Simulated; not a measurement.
## KTaO3 (Pm-3m): zone-centre modes against carrier density

Aim: how far do free carriers move the optical modes of KTaO3 (Pm-3m)?

Program: an electronic-structure code. Level of theory: DFT LDA, scalar-relativistic, plane waves, PAW; PAW set soft_1. Results are calculated unless marked as measured.

Report form: the programs' logs are mostly left out.

### Step 1. The starting structure

It takes space group Pm-3m (No. 221, cubic). Conventional cell: a = 3.988 Å, b = 3.988 Å, c = 3.988 Å, α = 90.00°, β = 90.00°, γ = 90.00°. Nearest to O lie 2 Ta at 1.99 Å and 4 K at 2.82 Å. Nearest to K lie 12 O at 2.82 Å. Ta has 6 O at 1.99 Å nearest. Farther neighbours and most contacts between anions are not listed.

### Step 2. Relaxation

Harmonic phonons are second derivatives at a point where the forces vanish, and they are wanted at zero stress, so atoms and cell are relaxed first.

input.yaml

```yaml
crystal:
  lattice:
    - [3.9883, 0.0, 0.0]
    - [0.0, 3.9883, 0.0]
    - [0.0, 0.0, 3.9883]
  atoms:
    - { symbol: O, position: [0.5, 0.0, 0.0] }
    - { symbol: O, position: [0.0, 0.5, 0.0] }
    - { symbol: O, position: [0.0, 0.0, 0.5] }
    - { symbol: K, position: [0.5, 0.5, 0.5] }
    - { symbol: Ta, position: [0.0, 0.0, 0.0] }
kpoints:
  mp_grid: { grid: [8, 8, 8] }
hamiltonian:
  xc: lda
  pseudopotentials: { kind: paw, paw: { folder: soft_1 }, xc_functional: pbe }
scf:
  occupations: { method: gaussian, width: 0.02 }
output:
  forces: true
  stress: true
  eigenvalues: true
relax:
  adjacent_minimum: "off"
  f_tol: 0.005
  max_steps: 80
  cell: { stress_tol: 0.05 }
```

Run with:

```
$ dft run input.yaml --threads 4 --pin off --max-ram 16384MiB --backend cpu --events-out ev --progress --plain --runs-dir out
```

It took 5.3 s on 4 threads of Arm Neoverse V2, shared host; peak memory 0.39 GiB.

Step by step:

| step | energy less that of the first step (eV) | largest force component (eV/Å) | pressure (GPa) | volume (Å³) |
| --- | --- | --- | --- | --- |
| 1 | 0.0000 | 0.0000 | -5.75 | 63.44 |
| 2 | -0.0355 | 0.0000 | 1.63 | 61.29 |
| 3 | -0.0364 | 0.0000 | -0.07 | 61.75 |
| 4 | -0.0364 | 0.0000 | 0.00 | 61.73 |
| 5* | -0.0322 | 0.0000 | -0.13 | 61.73 |
| 6 | -0.0323 | 0.0000 | 0.00 | 61.69 |
| 7* | -0.0323 | 0.0000 | 0.00 | 61.69 |

Relaxation steps marked * repeat the geometry before them on a plane-wave basis chosen anew for their cell, so energy and pressure can jump there.

The run keeps the 48 symmetry operations that it works with, so distortions that break them were not tested.

| conventional cell, symmetrised | before | after | change |
| --- | --- | --- | --- |
| a (Å) | 3.988 | 3.951 | -0.9 % |
| b (Å) | 3.988 | 3.951 | -0.9 % |
| c (Å) | 3.988 | 3.951 | -0.9 % |
| volume (Å³/atom) | 12.69 | 12.34 | -2.8 % |

The relaxed structure:

```xyz
5
Lattice="3.9514 0.0000 0.0000 0.0000 3.9514 0.0000 0.0000 0.0000 3.9514" Properties=species:S:1:pos:R:3 pbc="T T T"
O     1.9757    0.0000    0.0000
O     0.0000    1.9757    0.0000
O     0.0000    0.0000    1.9757
K     1.9757    1.9757    1.9757
Ta    0.0000    0.0000    0.0000
```

This step gave:

| Property | Result |
| --- | --- |
| pressure | -0.001619 GPa |
| gap on the k-mesh | 2.138 eV |
| volume per atom | 12.34 Å³ |

In this step the volume went from 12.69 to 12.34 Å³/atom.

### Step 3. Tight relaxation

Phonons need small forces and stress, so the relaxation is finished with tight tolerances on 8×8×8 k points.

Edit input.yaml of step 2 so:

```diff
@@ -2,5 +2,5 @@
   lattice:
-    - [3.9883, 0.0, 0.0]
-    - [0.0, 3.9883, 0.0]
-    - [0.0, 0.0, 3.9883]
+    - [3.9513563167, 0.0, 0.0]
+    - [0.0, 3.9513563167, 0.0]
+    - [0.0, 0.0, 3.9513563167]
   atoms:
@@ -17,3 +17,3 @@
 scf:
-  occupations: { method: gaussian, width: 0.02 }
+  occupations: { method: fixed }
 output:
@@ -22,6 +22,10 @@
   eigenvalues: true
+  write_density: true
+  write_potential: true
+  elf: true
+  volumetric_format: npy
 relax:
   adjacent_minimum: "off"
-  f_tol: 0.005
-  max_steps: 80
-  cell: { stress_tol: 0.05 }
+  f_tol: 0.001
+  max_steps: 60
+  cell: { stress_tol: 0.01 }
```

The job ended after 2 s (4 threads; peak memory 0.37 GiB; 7 s of CPU time).

Little changed from the start: no atom moved by 0.005 Å and no cell edge by 0.1 %.

This step gave:

| Item | Value |
| --- | --- |
| pressure | -0.001584 GPa |

Valence density in the ac plane at fractional y = 0.000, with atoms of O and Ta within 0.2 Å of it. It is the smooth field of the valence electrons, not physical close to the nuclei.

Values in e/Å³, 14 rows by 14 columns, each cell a mean:
```
4.4 4.5 2.8 1.0 1.0 2.4 4.9 6.2 4.3 1.7 0.8 1.4 3.6 4.6
4.0 3.3 1.6 0.6 0.6 1.2 2.2 2.8 2.0 0.9 0.5 0.8 2.1 3.6
1.7 1.2 0.6 0.3 0.3 0.4 0.6 0.7 0.6 0.4 0.3 0.3 0.8 1.4
1.0 0.8 0.4 0.2 0.2 0.2 0.2 0.2 0.2 0.2 0.2 0.3 0.5 0.8
2.1 1.5 0.7 0.3 0.1 0.1 0.1 0.1 0.1 0.1 0.2 0.4 0.9 1.7
5.5 3.7 1.3 0.4 0.1 0.1 0.0 0.0 0.0 0.1 0.2 0.6 2.0 4.3
8.0 5.4 1.8 0.5 0.2 0.1 0.0 0.0 0.0 0.1 0.2 0.7 2.8 6.2
6.3 4.2 1.5 0.4 0.2 0.1 0.0 0.0 0.0 0.1 0.2 0.6 2.2 4.9
3.0 2.1 0.9 0.3 0.1 0.1 0.1 0.1 0.1 0.1 0.2 0.4 1.2 2.4
1.1 0.9 0.5 0.2 0.1 0.1 0.2 0.2 0.1 0.1 0.2 0.3 0.6 1.0
1.3 0.9 0.5 0.3 0.2 0.3 0.4 0.5 0.4 0.3 0.2 0.3 0.6 1.0
3.2 2.5 1.2 0.5 0.5 0.9 1.5 1.8 1.3 0.7 0.4 0.6 1.6 2.8
4.6 4.4 2.5 0.9 0.9 2.1 4.2 5.4 3.7 1.5 0.8 1.2 3.3 4.5
3.6 4.6 3.2 1.3 1.1 3.0 6.3 8.0 5.5 2.1 1.0 1.7 4.0 4.4
```
Columns run along a (4.0 Å), rows up along c (4.0 Å). Atoms in or near the plane, at fractional coordinates: O at (0.50, 0.00), O at (0.00, 0.50), Ta at (0.00, 0.00).

Electrostatic potential energy in the ac plane at fractional y = 0.000, with atoms of O and Ta within 0.2 Å of it. With pseudopotentials it is smooth inside the atoms' cores, unlike the true potential.

Values in eV, 14 rows by 14 columns, each cell a mean:
```
-51 -48 -32 -10   1 -15 -28 -34 -26  -8   0 -16 -39 -50
-43 -37 -21  -3   6   0 -13 -18 -11   4   4  -8 -27 -39
-19 -14  -4   5  10  12  10   8  11  11   9   2  -8 -16
 -2   1   6  10  12  14  14  14  14  13  12   9   4   0
-14  -5   8  12  14  14  14  14  14  14  13  11   4  -8
-31 -24  -2  13  14  14  14  14  14  14  14  11 -11 -26
-42 -31  -9  12  14  14  14  14  14  14  14   8 -18 -34
-34 -26  -5  12  14  14  14  14  14  14  14  10 -13 -28
-20 -12   6  13  14  14  14  14  14  14  14  12   0 -15
 -2   2   7  11  13  14  14  14  14  14  12  10   6   1
-13  -9  -1   6  11  13  12  12  13  12  10   5  -3 -10
-36 -30 -15  -1   7   6  -5  -9  -2   8   6  -4 -21 -32
-51 -47 -30  -9   2 -12 -26 -31 -24  -5   1 -14 -37 -48
-52 -51 -36 -13  -2 -20 -34 -42 -31 -14  -2 -19 -43 -51
```
Columns run along a (4.0 Å; values clipped at the 3rd and 97th percentile), rows up along c (4.0 Å). Atoms in or near the plane, at fractional coordinates: O at (0.50, 0.00), O at (0.00, 0.50), Ta at (0.00, 0.00).

ELF in the ac plane at fractional y = 0.000, with atoms of O and Ta within 0.2 Å of it. It is the smooth field of the valence electrons, not physical close to the nuclei.

Ten even steps from '_' (0.01) to '@' (0.80), each cell a mean:
```
==##%%--**@@%%**%%@@==++@@**
@@@@**::++@@@@@@@@%%----##@@
++==::..--##%%@@%%++::..--++
====--....::==++==::..::--==
@@@@%%==..__....____::++%%@@
##@@@@##--__________==%%@@%%
==##@@%%==________..++@@@@**
**%%@@%%--________..==%%@@%%
@@@@@@++..__________::##@@@@
**++==::....--==--....--++**
==--....::++%%%%##==....::--
%%%%++..==@@@@@@@@%%--::**%%
++%%%%--++@@%%##@@@@====@@##
..++%%==**@@**==##@@==++@@==
```
Columns run along a (4.0 Å), rows up along c (4.0 Å). Atoms in or near the plane, at fractional coordinates: O at (0.50, 0.00), O at (0.00, 0.50), Ta at (0.00, 0.00).

The forces vanish by symmetry and the pressure is -0.002 GPa, within the tolerances set. The cell now holds 12.34 Å³/atom.

### Step 4. Ground state of a member: no carriers

The cell of the neutral crystal is kept with no carriers. The bands are sampled on 22×22×22 points with Fermi-Dirac filling of 0.03 eV.

input.yaml, the sections that differ from step 3:

```yaml
kpoints:
  mp_grid: { grid: [22, 22, 22] }
scf:
  occupations: { method: fermi_dirac, width: 0.03 }
output:
  forces: true
  stress: true
  eigenvalues: true
# crystal, hamiltonian: as in step 3
# relax: removed
```

The job ended after 7.8 s (4 threads; peak memory 0.65 GiB; 30 s of CPU time).

The forces vanish by symmetry.

### Step 5. Zone-centre modes of the member: no carriers

Phonons follow from the second derivative of the energy, found here by linear response.

The zone-centre modes follow for no carriers.

Edit input.yaml of step 4 so:

```diff
@@ -19,4 +19,4 @@
 output:
-  forces: true
-  stress: true
   eigenvalues: true
+phonons:
+  method: dfpt
```

It took 4.7 min on 4 threads; peak memory 7.3 GiB; 18 min of CPU time.

Numbers from this step:

- sum-rule residual before enforcement: 2.07e-5 eV/Å²
- point group: m-3m
- highest optical mode at the zone centre (no LO-TO term): 555.6 cm⁻¹
- lowest optical zone-centre mode: 103.3 cm⁻¹

Without the LO-TO term. Patterns of degenerate modes are one choice out of their space. The modes at Γ (shares of kinetic energy by element, %):

| mode | frequency (cm⁻¹) | symmetry | O % | K % | Ta % |
| --- | --- | --- | --- | --- | --- |
| 1 | 0.0 | acoustic | 18 | 15 | 68 |
| 2 | 0.0 | acoustic | 18 | 15 | 68 |
| 3 | 0.0 | acoustic | 18 | 15 | 68 |
| 4 | 103.3 | T1u | 69 | 4 | 27 |
| 5 | 103.3 | T1u | 69 | 4 | 27 |
| 6 | 103.3 | T1u | 69 | 4 | 27 |
| 7 | 181.3 | T1u | 13 | 81 | 5 |
| 8 | 181.3 | T1u | 13 | 81 | 5 |
| 9 | 181.3 | T1u | 13 | 81 | 5 |
| 10 | 248.0 | T2u | 100 | 0 | 0 |
| 11 | 248.0 | T2u | 100 | 0 | 0 |
| 12 | 248.0 | T2u | 100 | 0 | 0 |
| 13 | 555.6 | T1u | 100 | 0 | 0 |
| 14 | 555.6 | T1u | 100 | 0 | 0 |
| 15 | 555.6 | T1u | 100 | 0 | 0 |

Displacements in mode 5 (103.3 cm⁻¹), the largest set to 1:
```
O1  -0.79 -0.06 -0.03
O2  -1.00 -0.05 -0.03
O3  -1.00 -0.06 -0.02
K4  -0.25 -0.02 -0.01
Ta5  0.30  0.02  0.01
```

Displacements in mode 15 (555.6 cm⁻¹), the largest set to 1:
```
O1   0.00  0.02 -0.41
O2   0.00 -0.04 -0.41
O3   0.00  0.02  1.00
K4   0.00  0.00 -0.01
Ta5  0.00  0.00 -0.01
```

Without the LO-TO term the lowest optical mode is real, 103 cm⁻¹, and the highest lies at 555.6 cm⁻¹.

### Step 6. Ground state of a member: 15 × 10²⁰ electrons per cm³

The cell of the neutral crystal is kept with 15 × 10²⁰ electrons per cm³, balanced by a uniform background. The bands are sampled on 22×22×22 points with Fermi-Dirac filling of 0.03 eV.

Edit input.yaml of step 5 so:

```diff
@@ -11,2 +11,3 @@
     - { symbol: Ta, position: [0.0, 0.0, 0.0] }
+total_charge: -0.09254
 kpoints:
@@ -19,4 +20,4 @@
 output:
+  forces: true
+  stress: true
   eigenvalues: true
-phonons:
-  method: dfpt
```

Run time: 7.7 s. Hardware: 4 threads; peak memory 0.67 GiB; 29 s of CPU time.

The forces vanish by symmetry.

### Step 7. Modes of this member: 15 × 10²⁰ electrons per cm³

The zone-centre modes follow for 15 × 10²⁰ electrons per cm³.

Edit input.yaml of step 6 so:

```diff
@@ -20,4 +20,4 @@
 output:
-  forces: true
-  stress: true
   eigenvalues: true
+phonons:
+  method: dfpt
```

Elapsed: 4.7 min, on 4 threads; peak memory 7.4 GiB; 18 min of CPU time.

This step gave:

```yaml
sum_rule_residual_before_enforcement: 4.97e-5 eV/Å²
highest_optical_mode_at_the_zone_centre_no_lo_to_term: 573.2 cm⁻¹
lowest_optical_zone_centre_mode: 169.9 cm⁻¹
```

Without the LO-TO term. Patterns of degenerate modes are one choice out of their space. The modes at Γ (shares of kinetic energy by element, %):

| mode | frequency (cm⁻¹) | symmetry | O % | K % | Ta % |
| --- | --- | --- | --- | --- | --- |
| 1 | 0.0 | acoustic | 18 | 15 | 68 |
| 2 | 0.0 | acoustic | 18 | 15 | 68 |
| 3 | 0.0 | acoustic | 18 | 15 | 68 |
| 4 | 169.9 | T1u | 6 | 68 | 26 |
| 5 | 169.9 | T1u | 6 | 68 | 26 |
| 6 | 169.9 | T1u | 6 | 68 | 26 |
| 7 | 200.4 | T1u | 76 | 18 | 6 |
| 8 | 200.4 | T1u | 76 | 18 | 6 |
| 9 | 200.4 | T1u | 76 | 18 | 6 |
| 10 | 269.1 | T2u | 100 | 0 | 0 |
| 11 | 269.1 | T2u | 100 | 0 | 0 |
| 12 | 269.1 | T2u | 100 | 0 | 0 |
| 13 | 573.2 | T1u | 100 | 0 | 0 |
| 14 | 573.2 | T1u | 100 | 0 | 0 |
| 15 | 573.2 | T1u | 100 | 0 | 0 |

Displacements in mode 4 (169.9 cm⁻¹), the largest set to 1:
```
O1  -0.01  0.12  0.31
O2  -0.02  0.08  0.31
O3  -0.02  0.12  0.19
K4  -0.06  0.39  1.00
Ta5  0.02 -0.11 -0.29
```

Displacements in mode 15 (573.2 cm⁻¹), the largest set to 1:
```
O1   0.00  0.04 -0.38
O2   0.00 -0.10 -0.38
O3   0.00  0.04  1.00
K4   0.00  0.00 -0.01
Ta5  0.00  0.00 -0.02
```

Without the LO-TO term the lowest optical mode is real, 170 cm⁻¹, and the highest lies at 573.2 cm⁻¹.

For the lowest optical zone-centre mode, step 5 gave 103 cm⁻¹; this run, with carriers 15 × 10²⁰ cm⁻³, gives 170 cm⁻¹ (+64 %).

### Step 8. A check on a coarser mesh: 2 × 10²⁰ electrons per cm³

To see what the mesh is worth, the run for 2 × 10²⁰ electrons per cm³ is repeated on 18×18×18 points.

Edit input.yaml of step 7 so:

```diff
@@ -11,5 +11,5 @@
     - { symbol: Ta, position: [0.0, 0.0, 0.0] }
-total_charge: -0.09254
+total_charge: -0.012339
 kpoints:
-  mp_grid: { grid: [22, 22, 22] }
+  mp_grid: { grid: [18, 18, 18] }
 hamiltonian:
```

Elapsed: 2.8 min, on 4 threads; peak memory 4.4 GiB; 11 min of CPU time.

This step gave:

* sum-rule residual before enforcement: 3.91e-5 eV/Å²
* highest optical mode at the zone centre (no LO-TO term): 558.1 cm⁻¹
* lowest optical zone-centre mode: 119.5 cm⁻¹

The highest mode comes at 558.1 cm⁻¹, against 558.1 cm⁻¹ on 22×22×22 points.

### Step 9. A check on a coarser mesh: 10 × 10²⁰ electrons per cm³

To see what the mesh is worth, the run for 10 × 10²⁰ electrons per cm³ is repeated on 18×18×18 points.

Edit input.yaml of step 8 so:

```diff
@@ -11,3 +11,3 @@
     - { symbol: Ta, position: [0.0, 0.0, 0.0] }
-total_charge: -0.012339
+total_charge: -0.061693
 kpoints:
```

The job ended after 2.9 min (4 threads; peak memory 4.4 GiB).

This step gave:

```yaml
sum_rule_residual_before_enforcement: 1.52e-4 eV/Å²
highest_optical_mode_at_the_zone_centre_no_lo_to_term: 567.6 cm⁻¹
lowest_optical_zone_centre_mode: 160.4 cm⁻¹
```

The highest mode comes at 567.6 cm⁻¹, against 567.6 cm⁻¹ on 22×22×22 points.

### Step 10. The series together

The members are set side by side, also those not shown above.

Electrons count positive and holes negative; without the LO-TO term; modes are tracked from the neutral crystal by their patterns, and those within 0.3 cm⁻¹ of each other stand once; the cell of the neutral crystal is kept and the atoms are relaxed where symmetry leaves them free; all runs use 22×22×22 k points and Fermi-Dirac smearing of 0.03 eV. Optical modes along the series:

| carriers (10²⁰ cm⁻³) | mode 4 T1u (cm⁻¹) | mode 7 T1u (cm⁻¹) | mode 10 T2u (cm⁻¹) | mode 13 T1u (cm⁻¹) |
| --- | --- | --- | --- | --- |
| 0 | 103.3 | 181.3 | 248 | 555.6 |
| 1 | 111.8 | 181.5 | 249.6 | 556.9 |
| 2 | 119.4 | 181.8 | 251.2 | 558.1 |
| 4 | 132.7 | 182.4 | 254.2 | 560.6 |
| 6 | 144 | 183.5 | 257.2 | 563 |
| 10 | 160.7 | 187.9 | 262.8 | 567.6 |
| 15 | 169.9 | 200.4 | 269.1 | 573.2 |

### Step 11. Outcome

| Quantity | Value |
| --- | --- |
| members | 7 |
| mode that changes most, in cm⁻¹ | mode 4 T1u |
| its frequency without carriers | 103.34 cm⁻¹ |
| its frequency at 15 × 10²⁰ cm⁻³ | 169.93 cm⁻¹ |

At 15 × 10²⁰ electrons per cm³ the largest change in cm⁻¹ is that of mode 4 T1u, +66.59 cm⁻¹ from 103.34 cm⁻¹. At 2 and 10 × 10²⁰ cm⁻³ the coarser mesh moves the optical modes by up to 0.27 cm⁻¹, a measure of the error left by the mesh there. The response is adiabatic: the carriers follow the ions at once. Where they cannot, as for a zone-centre mode faster than their scattering, measured shifts differ, and line shapes are not given here. The background stands for dopants without their size, scattering or local bonds, and the cell is that of the neutral crystal, although carriers also change the volume at rest, which would shift the modes as well. In a polar crystal the carriers also screen the field of the longitudinal modes, often the largest effect; only modes without that field are treated here. These are harmonic frequencies of a static lattice, with warm electrons: anharmonic shifts, linewidths and thermal expansion are left out. Spin-orbit coupling is left out, which can matter for the heavy elements here. The PAW files were made for PBE; the program adapts parts of them to the functional of the run, but their partial waves stay those of PBE, an approximation that was not tested in this session. Only the zone centre was solved, so an instability at another wavevector cannot show here.

[Logs are printed without paths, hosts, clocks, repeated set-up lines and the standing remarks that a program may print on its own settings, such as how far it seeks lower states.]

[Hosts, paths, dates, database ids (printed as entryN), source tags and the programs' standing remarks are cut or masked in the printed files.]
